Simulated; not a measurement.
# PbS (Galena, Fm-3m): phonons and vibrational spectra, part 3 of 3

Aim: the vibrations of PbS (Galena, Fm-3m), their spectra, and whether the structure is stable.

DFT LDA, scalar-relativistic, plane waves, PAW.

So far. Step 3 (Relaxing to small forces for the phonons): The forces vanish by symmetry and the pressure is 0.000 GPa, within the tolerances set. The cell now holds 24.98 Å³/atom. Step 4 (Modes at Γ): Before it was imposed, the acoustic sum rule was missed by 2.7e-5 eV/Å². Small misses are needed for a sound result but don't prove that mesh and cutoff are converged. The lowest optical mode is real, 58.9 cm⁻¹. The relaxed cell has a = 5.846 Å (conventional setting).

The database entry behind the starting cell differs from later determinations by our own check (about 0.1 % short), so it need not match the best structure at ambient conditions.

## (5) Response at finite wavevector (continued)

The partial phonon density of states has structure finer than the step of the table below, so its rows give means over 10 cm⁻¹, whole bins alone (the curve runs from -10 to 261 cm⁻¹). Peaks (cm⁻¹: height): Pb 53.0: 0.155, 85.4: 0.0352; S 129.7: 0.0380, 143.3: 0.0317, 157.0: 0.0238, 172.3: 0.0289, 196.1: 0.0351, 225.1: 0.0265.

Phonopy on the run's constants, 17x17x17 mesh, Gaussian sigma 2.0 cm-1. Interpolated from a 4×4×4 q mesh. Table of partial phonon density of states by wavenumber; means over each step; values in 1/cm⁻¹/cell:

| wavenumber (cm⁻¹) | Pb | S |
| --- | --- | --- |
| 0 | 5.2e-5 | 6.8e-6 |
| 10 | 3.9e-4 | 3.3e-5 |
| 20 | 0.00256 | 1.6e-4 |
| 30 | 0.0107 | 5.0e-4 |
| 40 | 0.0357 | 0.00129 |
| 50 | 0.110 | 0.00174 |
| 60 | 0.0438 | 5.8e-4 |
| 70 | 0.0141 | 8.1e-4 |
| 80 | 0.0276 | 0.00154 |
| 90 | 0.0315 | 0.00203 |
| 100 | 0.0137 | 0.00297 |
| 110 | 0.00178 | 0.00579 |
| 120 | 6.0e-4 | 0.0158 |
| 130 | 0.00120 | 0.0334 |
| 140 | 9.2e-4 | 0.0237 |
| 150 | 6.8e-4 | 0.0192 |
| 160 | 6.5e-4 | 0.0191 |
| 170 | 6.2e-4 | 0.0231 |
| 180 | 4.3e-4 | 0.0208 |
| 190 | 3.8e-4 | 0.0262 |
| 200 | 2.5e-4 | 0.0261 |
| 210 | 2.5e-4 | 0.0169 |
| 220 | 3.6e-4 | 0.0221 |
| 230 | 5.7e-4 | 0.0250 |
| 240 | 3.2e-4 | 0.0109 |
| 250 | 7.8e-6 | 1.7e-4 |

Second derivatives of the energy by pair, one row for each kind of neighbour of each atom listed. Each entry sums the pair over the periodic images of the supercell that the q mesh stands for, and in a polar crystal it holds the long-range dipole part too. Force constants by pair, by row:

| atom | neighbour | distance (Å) | third of the trace (eV/Å²) | along the pair's line (eV/Å²) |
| --- | --- | --- | --- | --- |
| Pb1 | itself | 0 | 3.477 | – |
| Pb1 | S | 2.923 | -0.3618 | -0.6269 |
| Pb1 | Pb | 4.134 | -0.0434 | -0.7608 |
| Pb1 | S | 5.063 | 0.0095 | 0.1193 |
| Pb1 | Pb | 5.846 | -0.2377 | -0.6897 |
| Pb1 | S | 6.536 | 0.0269 | 0.1538 |
| Pb1 | Pb | 7.16 | -0.02 | -0.0788 |
| S2 | itself | 0 | 3.691 | – |
| S2 | Pb | 2.923 | -0.3618 | -0.6269 |
| S2 | S | 4.134 | 0.013 | -0.219 |
| S2 | Pb | 5.063 | 0.0095 | 0.1193 |
| S2 | S | 5.846 | -0.3689 | -0.9662 |
| S2 | Pb | 6.536 | 0.0269 | 0.1538 |
| S2 | S | 7.16 | -0.0079 | -0.0505 |

Harmonic thermodynamic functions per atom, from the density of states. Interpolated from a 4×4×4 q mesh. Thermodynamic functions, by row:

| T (K) | F_vib (meV/atom) | S (J/mol-atom/K) | C_V (J/mol-atom/K) |
| --- | --- | --- | --- |
| 0 | 21.86 | 0 | 0 |
| 50 | 20.28 | 8.485 | 12.16 |
| 100 | 12.93 | 19.46 | 19.23 |
| 200 | -15.62 | 34.36 | 23.16 |
| 300 | -56.51 | 43.97 | 24.11 |
| 400 | -105.9 | 50.96 | 24.47 |
| 500 | -161.6 | 56.44 | 24.64 |
| 600 | -222.5 | 60.94 | 24.73 |
| 700 | -287.7 | 64.75 | 24.79 |
| 800 | -356.6 | 68.07 | 24.82 |
| 900 | -428.7 | 70.99 | 24.85 |
| 1000 | -503.6 | 73.61 | 24.86 |

Harmonic mean-square displacement, third of the trace. Interpolated from a 4×4×4 q mesh. Mean square displacements, by row:

| T (K) | Pb1 U_eq (Å²) | S2 U_eq (Å²) |
| --- | --- | --- |
| 0 | 0.00147 | 0.00333 |
| 100 | 0.00432 | 0.00464 |
| 300 | 0.01246 | 0.01091 |
| 600 | 0.02482 | 0.0212 |

Symmetry leaves 8 wavevectors to solve. The lowest mode among them, the acoustic zeros apart, lies at q = (0, 0.25, 0.25) and is real, 33.6 cm⁻¹.

## (6) Another isotope, element Pb, natural mass 207.2 amu

An isotope changes the mass and not the force constants, so no new electronic calculation is needed; the shifts show which modes move this element.

The same force constants with the mass of Pb changed from 207.200 to 203.973 u (phonopy, no LO-TO term). Both lists are sorted by frequency; levels can cross, so a row need not hold one and the same mode. Modes under 3 cm⁻¹ are left out. Isotope shifts, by row:

| q | rank | natural mass (cm⁻¹) | changed mass (cm⁻¹) |
| --- | --- | --- | --- |
| 0 0 0 | 4 | 58.85 | 58.92 |
| 0 0 0 | 5 | 58.85 | 58.92 |
| 0 0 0 | 6 | 58.85 | 58.92 |
| 0 0 0.25 | 1 | 40.89 | 41.2 |
| 0 0 0.25 | 2 | 40.89 | 41.2 |
| 0 0 0.25 | 3 | 74.39 | 74.93 |
| 0 0 0.25 | 4 | 172.6 | 172.6 |
| 0 0 0.25 | 5 | 172.6 | 172.6 |
| 0 0 0.25 | 6 | 235.1 | 235.2 |
| 0 0 -0.5 | 1 | 55.91 | 56.35 |
| 0 0 -0.5 | 2 | 55.91 | 56.35 |
| 0 0 -0.5 | 3 | 108.8 | 109.6 |
| 0 0 -0.5 | 4 | 204.3 | 204.3 |
| 0 0 -0.5 | 5 | 204.3 | 204.3 |
| 0 0 -0.5 | 6 | 238 | 238 |
| 0 0.25 0.25 | 1 | 33.61 | 33.86 |
| 0 0.25 0.25 | 2 | 33.61 | 33.86 |
| 0 0.25 0.25 | 3 | 83.65 | 84.3 |
| 0 0.25 0.25 | 4 | 112.4 | 112.4 |
| 0 0.25 0.25 | 5 | 112.4 | 112.4 |
| 0 0.25 0.25 | 6 | 215.8 | 215.8 |

A mode of this element alone would shift by +0.79 %. The highest zone-centre frequency without the field goes from 58.9 to 58.9 cm⁻¹ (+0.1 %). The product of the frequency ratios over all optical modes at Γ is 1.004; the product rule, (m/m′)^(3k/2) (M′/M)^(3/2) with k = 1 such atoms and M the mass of the cell, gives 1.003.

## (7) Isotope substitution, element S, natural mass 32.06 amu

The same for S, from 32.06 to 33.97 u.

A mode of this element alone would shift by -2.85 %. The highest zone-centre frequency without the field goes from 58.9 to 57.4 cm⁻¹ (-2.5 %). The product of the frequency ratios over all optical modes at Γ is 0.928; the product rule, (m/m′)^(3k/2) (M′/M)^(3/2) with k = 1 such atoms and M the mass of the cell, gives 0.928.

## (8) Outcome

```json
{
 "space group after relaxation (within 0.01 Å)": "Fm-3m",
 "volume per atom": "25.0 Å³",
 "gap on the k-mesh": "0.0643 eV",
 "highest optical mode at the zone centre (no LO-TO term)": "58.9 cm⁻¹",
 "lowest optical zone-centre mode": "58.9 cm⁻¹",
 "lowest mode on the q mesh (acoustic modes at Γ apart)": "33.6 cm⁻¹",
 "highest frequency on the path or at a solved wavevector": "244 cm⁻¹",
 "zero-point energy per atom": "21.9 meV",
 "heat capacity at 300 K": "24.1 J/(mol atoms K)",
 "vibrational entropy at 300 K": "44.0 J/(mol atoms K)",
 "Debye temperature (second moment)": "249 K",
 "imaginary modes on the 4×4×4 q mesh": "none"
}
```

**Reading.** The structure is a minimum as far as tested: no mode is imaginary at the 8 irreducible wavevectors of the 4×4×4 mesh, and the softest away from the acoustic zeros lies at 34 cm⁻¹. Without the field, the optical modes at Γ form one degenerate level at 59 cm⁻¹. The highest mode in this list at Γ, 58.9 cm⁻¹, is mostly motion of S (87 % of the kinetic energy). Spin-orbit coupling is left out, which can matter for the heavy elements here. A phonon run warned that its eigensolver left some bands unconverged in a pass. These are harmonic frequencies at zero temperature: anharmonic shifts, linewidths and thermal expansion are left out.

Wall times in the study that this comes from, which may hold more runs than are used here (LDA, PbS, 2 atoms, cutoff 420 eV):

| run | k-mesh | q-mesh | hardware | wall time |
| --- | --- | --- | --- | --- |
| SCF | 6×6×6 | – | 4 threads of Arm Neoverse N1, shared host | 0.86 s |
| cell relaxation | 10×10×10 | – | 4 threads of Arm Neoverse N1, shared host | 7.7 s |
| cell relaxation | 12×12×12 | – | 4 threads of Arm Neoverse N1, shared host | 4.9 s |
| DFPT phonons | 12×12×12 | – | 4 threads of Arm Neoverse N1, shared host | 19 s |
| DFPT phonons | 12×12×12 | 4×4×4 | 4 threads of Arm Neoverse N1, overloaded host | 16 min |

[Logs are printed without paths, hosts, clocks, repeated set-up lines and the standing remarks that a program may print on its own settings, such as how far it seeks lower states.]

[Hosts, paths, dates, database ids (printed as entryN), source tags and the programs' standing remarks are cut or masked in the printed files.]
